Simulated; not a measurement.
Entries from a set of simulations; values are calculated unless marked as measured. Some values are withheld and marked by numbers in brackets.

## Collinear magnetic orders of Cs2MnS2

Symmetry: C2/c, No. 15, monoclinic system. Conventional cell: a = 15.374 Å, b = 7.372 Å, c = 6.513 Å, α = 90.00°, β = 114.98°, γ = 90.00°. Nearest to Cs lie 6 S at 3.56 to 3.87 Å and 2 Mn at 3.64 Å. Nearest to Mn lie 4 S at 2.46 Å. S has 2 Mn at 2.46 Å and 6 Cs at 3.56 to 3.87 Å nearest. Farther neighbours and most contacts between anions are not listed.

```xyz
10
Lattice="7.6869 -3.6858 0.0000 7.6869 3.6858 0.0000 -2.7502 0.0000 5.9044" Properties=species:S:1:pos:R:3 pbc="T T T"
Cs    8.1987    1.1837    3.8343
Cs    4.4248   -1.1837    2.0700
Cs    3.0497    1.1837    5.0222
Cs    9.5738   -1.1837    0.8822
Mn    5.6242    3.6855    4.4283
Mn    6.9993   -3.6855    1.4761
S     5.1222    2.3970    2.3970
S     7.5014   -2.3970    3.5073
S     8.8765    2.3970    0.5552
S     3.7471   -2.3970    5.3492
```

```yaml
method: LDA with U = 4 eV on Mn d; plane-wave spin-polarised DFT, collinear, default PAW files, self-consistent single point (and 2 further levels or steps)
program: unnamed code
settings_of_one_run: cutoff 420 eV, 4×4×6 k-mesh, Fermi-Dirac occupations, smearing width 0.05 eV, start orbitals atoms, PAW set soft 2
cost: 4 runs, 10 min in all on 4 threads of Arm Neoverse V2, shared host (the runs of this entry)
notes: In doubt: warnings of the run leave room for a lower electronic state (in some of the runs), so energies may not be the lowest and differences between runs may mislead. The cell is a computed entry of a database, at its computed volume; whether it is the phase that this substance takes at low temperature was not checked, so the results belong to this structure alone
lowest_state_found: antiferromagnetic (initial antiferro +−)
largest_site_moment_in_that_state: [1]
net_moment_a_cell_in_that_state: 0 μB
next_state: ferromagnetic, 84.9 meV a magnetic atom higher
```

Q: Give the missing entries.

[1] largest site moment in that state (Cs2MnS2): 4.23 μB. Of the runs that finished, the antiferromagnetic state from the start «antiferro +−» lies lowest, with moments up to 4.23 μB, 85 meV a magnetic atom below the next, a ferromagnetic state.

[Logs and program files are shortened in this print: banners, set-up blocks, solver, clock and traceback lines can be left out without a mark of their own.]

[Logs are printed without paths, hosts, clocks, repeated set-up lines and the standing remarks that a program may print on its own settings, such as how far it seeks lower states.]

[Hosts, paths, dates, database ids (printed as entryN), source tags and the programs' standing remarks are cut or masked in the printed files.]

[Where a cell is said to come from a database of computed structures, the database is the Materials Project.]
